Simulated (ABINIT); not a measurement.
## SiC (Moissanite): G0W0 in ABINIT against the k mesh

Wanted: the cheapest k mesh that holds the gap of SiC (Moissanite).

Calculated with ABINIT 10.8.3; LDA and many-body steps on it, plane waves.

Report form: the programs' logs are mostly left out.

## 1. The structure

The structure is hexagonal, space group P6_3mc (No. 186). Conventional cell: a = 3.076 Å, b = 3.076 Å, c = 5.048 Å, α = 90.00°, β = 90.00°, γ = 120.00°. Si has 4 C at 1.87 to 1.94 Å nearest. Nearest to C lie 4 Si at 1.87 to 1.94 Å. Farther neighbours are not listed.

The cell and positions come from the Crystallography Open Database and are kept as given unless a step says otherwise.

## 2. Empty states on the mesh, 3×3×2 mesh, 139 bands

This step: ABINIT 10.8.3; DFT, LDA, plane waves, norm-conserving pseudopotentials.

The sums over transitions need many empty states on a uniform mesh; this step solves for them.

run.abi reads:

```
acell 3*1.0 Angstrom
rprim 
  3.075999999976 0.000000000005 0.000000000000
  -1.537999999993 2.663894142018 0.000000000000
  0.000000000000 0.000000000000 5.048000000000
ntypat 2
znucl 14 6
natom 4
typat 1 1 2 2
xred 
  0.333333333333 0.666666666667 0.000000000000
  0.666666666667 0.333333333333 0.500000000000
  0.333333333333 0.666666666667 0.385000000000
  0.666666666667 0.333333333333 0.885000000000
pp_dirpath "pseudos"
pseudos "Si.upf, C.upf"
ecut 37
ngkpt 3 3 2
nshiftk 1
shiftk 0 0 0
kptopt 1
chksymbreak 0
irdden 1
istwfk *1
nband 139
prtvol 0
optdriver 6
gwr_task "HDIAGO"
paral_kgb 0
occopt 1
indata_prefix "in"
outdata_prefix "out"
tmpdata_prefix "tmp"
```

Run with:

```sh
OMP_NUM_THREADS=1 mpirun -n 4 abinit run.abi > log
```

Elapsed: 50 s, on 4 MPI ranks of Arm Neoverse V1, shared host; peak memory 2.2 GiB; 3.3 min of CPU time.

This step gave:

```
gap                                                           : 2.222 eV
k of the valence top                                          : 0, 0, 0
k of the conduction bottom                                    : 0.3333, 0.3333, 0
least direct gap                                              : 4.311 eV
k points computed                                             : 6
lowest point of the top converged band, above the valence top : 101.6630 eV
```

On this mesh the gap is 2.222 eV.

The density comes from a self-consistent run that is not shown.

## 3. Empty states on the mesh, 3×3×1 mesh, 43 bands

run.abi, as its differences from that of step 2:

```diff
@@ -17,3 +17,3 @@
 ecut 37
-ngkpt 3 3 2
+ngkpt 3 3 1
 nshiftk 1
@@ -22,10 +22,10 @@
 chksymbreak 0
+iscf -2
 irdden 1
 istwfk *1
-nband 139
+nband 43
+nbdbuf 4
+tolwfr 1e-09
+nstep 60
 prtvol 0
-optdriver 6
-gwr_task "HDIAGO"
-paral_kgb 0
-occopt 1
 indata_prefix "in"
```

It took 4.2 s on 4 MPI ranks; peak memory 0.24 GiB; 16 s of CPU time.

This step gave:

| Quantity | Value |
| --- | --- |
| gap | 2.222 eV |
| k of the valence top | 0, 0, 0 |
| k of the conduction bottom | 0.3333, 0.3333, 0 |
| least direct gap | 4.311 eV |
| k points computed | 3 |
| lowest point of the top converged band, above the valence top | 34.39 eV |

On this mesh the gap is 2.222 eV.

## 4. Empty states on the mesh, 6×6×4 mesh, 43 bands

run.abi, as its differences from that of step 3:

```diff
@@ -17,3 +17,3 @@
 ecut 37
-ngkpt 3 3 1
+ngkpt 6 6 4
 nshiftk 1
```

The job ended after 16 s (4 MPI ranks; peak memory 0.28 GiB; 62 s of CPU time).

This step gave:

- gap: 2.222 eV
- k of the valence top: 0, 0, 0
- k of the conduction bottom: 0.3333, 0.3333, 0
- least direct gap: 3.994 eV
- k points computed: 21
- lowest point of the top converged band, above the valence top: 34.34 eV

On this mesh the gap is 2.222 eV.

## 5. Screening, 3×3×1 mesh, 39 bands, screening to 130.6 eV

The RPA dielectric matrix is built and inverted for each q.

This step: RPA screening on LDA, plane waves, norm-conserving pseudopotentials.

run.abi, as its differences from that of step 4:

```diff
@@ -17,3 +17,3 @@
 ecut 37
-ngkpt 6 6 4
+ngkpt 3 3 1
 nshiftk 1
@@ -22,10 +22,11 @@
 chksymbreak 0
-iscf -2
-irdden 1
 istwfk *1
-nband 43
-nbdbuf 4
-tolwfr 1e-09
-nstep 60
-prtvol 0
+occopt 1
+irdwfk 1
+optdriver 3
+nband 39
+ecuteps 4.8
+inclvkb 2
+awtr 1
+symchi 1
 indata_prefix "in"
```

Run time: 2.7 s. Hardware: 4 MPI ranks; peak memory 0.09 GiB.

Numbers from this step:

| Item | Value |
| --- | --- |
| ε∞ with local fields, on this mesh, along the program's q direction | 8.279 |
| the same without local fields | 9.094 |
| plasma frequency | 23.09 eV |
| plane waves in the screening matrix | 135 |

Local fields lower ε∞ by 9 %. On a Γ-centred mesh this coarse the value itself is usually too large, while a short band sum pulls it down.

## 6. 3×3×1

This step: G0W0 on LDA, plane waves, norm-conserving pseudopotentials.

run.abi, as its differences from that of step 5:

```diff
@@ -25,8 +25,19 @@
 irdwfk 1
-optdriver 3
+optdriver 4
 nband 39
+gwcalctyp 0
+ecutsigx 37
+symsigma 1
+nkptgw 3
+kptgw 
+  0.0000000000 0.0000000000 0.0000000000
+  0.3333333333 0.3333333333 0.0000000000
+  0.3333333333 0.0000000000 0.0000000000
+bdgw 
+  6 10
+  7 10
+  7 10
 ecuteps 4.8
-inclvkb 2
-awtr 1
-symchi 1
+irdscr 1
+ppmodel 1
 indata_prefix "in"
```

Run time: 2.9 s. Hardware: 4 MPI ranks; peak memory 0.09 GiB.

Numbers from this step:

* G0W0 gap on the points computed: 2.755 eV
* starting gap on the mesh: 2.222 eV
* k of the valence top: 0, 0, 0
* k of the conduction bottom: 0.3333, 0.3333, 0
* Z at the valence top: 0.795
* Z at the conduction bottom: 0.826
* least direct G0W0 gap on the computed points: 5.234 eV

## 7. Screening, 3×3×2 mesh, 39 bands, screening to 130.6 eV

This step: RPA screening on LDA, plane waves, norm-conserving pseudopotentials.

run.abi, as its differences from that of step 6:

```diff
@@ -17,3 +17,3 @@
 ecut 37
-ngkpt 3 3 1
+ngkpt 3 3 2
 nshiftk 1
@@ -25,19 +25,8 @@
 irdwfk 1
-optdriver 4
+optdriver 3
 nband 39
-gwcalctyp 0
-ecutsigx 37
-symsigma 1
-nkptgw 3
-kptgw 
-  0.0000000000 0.0000000000 0.0000000000
-  0.3333333333 0.3333333333 0.0000000000
-  0.3333333333 0.0000000000 0.0000000000
-bdgw 
-  6 10
-  7 10
-  7 10
 ecuteps 4.8
-irdscr 1
-ppmodel 1
+inclvkb 2
+awtr 1
+symchi 1
 indata_prefix "in"
```

The job ended after 3.9 s (4 MPI ranks; peak memory 0.4 GiB).

This step gave:

* ε∞ with local fields, on this mesh, along the program's q direction: 8.786
* the same without local fields: 9.616
* plasma frequency: 23.09 eV
* plane waves in the screening matrix: 135

## 8. 3×3×2

The self-energy is evaluated for the states that the input lists, and the levels follow from it, in one-shot runs by the linearised quasiparticle equation.

This step: G0W0 on LDA, plane waves, norm-conserving pseudopotentials.

run.abi, as its differences from that of step 7:

```diff
@@ -25,8 +25,19 @@
 irdwfk 1
-optdriver 3
+optdriver 4
 nband 39
+gwcalctyp 0
+ecutsigx 37
+symsigma 1
+nkptgw 3
+kptgw 
+  0.0000000000 0.0000000000 0.0000000000
+  0.3333333333 0.3333333333 0.0000000000
+  0.3333333333 0.0000000000 0.0000000000
+bdgw 
+  6 10
+  7 10
+  7 10
 ecuteps 4.8
-inclvkb 2
-awtr 1
-symchi 1
+irdscr 1
+ppmodel 1
 indata_prefix "in"
```

The job ended after 3.7 s (4 MPI ranks; peak memory 0.35 GiB).

Numbers from this step:

| Quantity | Value |
| --- | --- |
| G0W0 gap on the points computed | 2.795 eV |
| starting gap on the mesh | 2.222 eV |
| k of the valence top | 0, 0, 0 |
| k of the conduction bottom | 0.3333, 0.3333, 0 |
| Z at the valence top | 0.802 |
| Z at the conduction bottom | 0.831 |
| least direct G0W0 gap on the computed points | 5.244 eV |

The gap on the mesh goes from 2.22 eV to 2.79 eV, a correction of +0.57 eV.

## 9. Screening, 6×6×4 mesh, 39 bands, screening to 130.6 eV

This step: RPA screening on LDA, plane waves, norm-conserving pseudopotentials.

run.abi, as its differences from that of step 8:

```diff
@@ -17,3 +17,3 @@
 ecut 37
-ngkpt 3 3 2
+ngkpt 6 6 4
 nshiftk 1
@@ -25,19 +25,8 @@
 irdwfk 1
-optdriver 4
+optdriver 3
 nband 39
-gwcalctyp 0
-ecutsigx 37
-symsigma 1
-nkptgw 3
-kptgw 
-  0.0000000000 0.0000000000 0.0000000000
-  0.3333333333 0.3333333333 0.0000000000
-  0.3333333333 0.0000000000 0.0000000000
-bdgw 
-  6 10
-  7 10
-  7 10
 ecuteps 4.8
-irdscr 1
-ppmodel 1
+inclvkb 2
+awtr 1
+symchi 1
 indata_prefix "in"
```

The job ended after 31 s (4 MPI ranks; peak memory 0.68 GiB).

Numbers from this step:

| Property | Result |
| --- | --- |
| ε∞ with local fields, on this mesh, along the program's q direction | 6.954 |
| the same without local fields | 7.599 |
| plasma frequency | 23.09 eV |
| plane waves in the screening matrix | 135 |

## 10. 6×6×4

This step: G0W0 on LDA, plane waves, norm-conserving pseudopotentials.

run.abi, as its differences from that of step 9:

```diff
@@ -25,8 +25,19 @@
 irdwfk 1
-optdriver 3
+optdriver 4
 nband 39
+gwcalctyp 0
+ecutsigx 37
+symsigma 1
+nkptgw 3
+kptgw 
+  0.0000000000 0.0000000000 0.0000000000
+  0.3333333333 0.3333333333 0.0000000000
+  0.5000000000 0.0000000000 0.0000000000
+bdgw 
+  6 10
+  7 10
+  7 10
 ecuteps 4.8
-inclvkb 2
-awtr 1
-symchi 1
+irdscr 1
+ppmodel 1
 indata_prefix "in"
```

It took 6.8 s on 4 MPI ranks; peak memory 0.61 GiB; 27 s of CPU time.

This step gave:

```yaml
g0w0_gap_on_the_points_computed: 2.937 eV
starting_gap_on_the_mesh: 2.222 eV
k_of_the_valence_top: 0, 0, 0
k_of_the_conduction_bottom: 0.3333, 0.3333, 0
least_direct_g0w0_gap_on_the_computed_points: 4.978 eV
```

Against the run before, the gap moves by +0.142 eV.

## 11. Side by side

Times are wall times on 4 MPI ranks of Arm Neoverse V1, shared host, good to a factor of about two. A run's time includes the screening step that it read.

```
  run   mesh  bands  screening cutoff (eV)  DFT gap (eV)  gap on the mesh (eV)  direct (eV)  ε∞ used   time
3×3×1  3×3×1     39                  130.6         2.222                 2.755        5.234     8.28  5.6 s
3×3×2  3×3×2     39                  130.6         2.222                 2.795        5.244     8.79  7.6 s
6×6×4  6×6×4     39                  130.6         2.222                 2.937        4.978     6.95   38 s
```

## 12. Results

```yaml
3x3x1: 2.755 eV
3x3x2: 2.795 eV
6x6x4: 2.937 eV
known_limits: not at the basis limit; coarse k mesh
```

The setting moved: k mesh. From 3×3×1 to 6×6×4 the gap moves by +0.18 eV, for 6.8 times the time. The last step still moves it by +0.142 eV. Bands and screening cutoff are coupled, so a series along one setting does not show full convergence. Bands and cutoff are finite, so the gap is not at the basis limit. The miss can reach some tenths of an eV and take either sign; the mesh is an error of its own. The 3×3×1 mesh is coarse for this cell, which bears on the long-range parts of exchange and screening.

[Paths, hosts, dates, memory and timing lines, banners, echoed tables and standing remarks are left out of the program output.]

[Logs are printed without paths, hosts, clocks, repeated set-up lines and the standing remarks that a program may print on its own settings, such as how far it seeks lower states.]

[Runs of the session that timed out or met a known fault of the program may be left out.]

[Hosts, paths, dates, database ids (printed as entryN), source tags and the programs' standing remarks are cut or masked in the printed files.]

[G0W0 gaps are taken among the corrected bands and points alone; a level outside them can change the order at an edge.]

[Where the unnamed code stands beside ABINIT at settings called matched, ABINIT's density can come from a denser mesh and the files from another edition; pairs whose starting gaps differed by over 0.03 eV were left out, so agreement reads better than it is.]
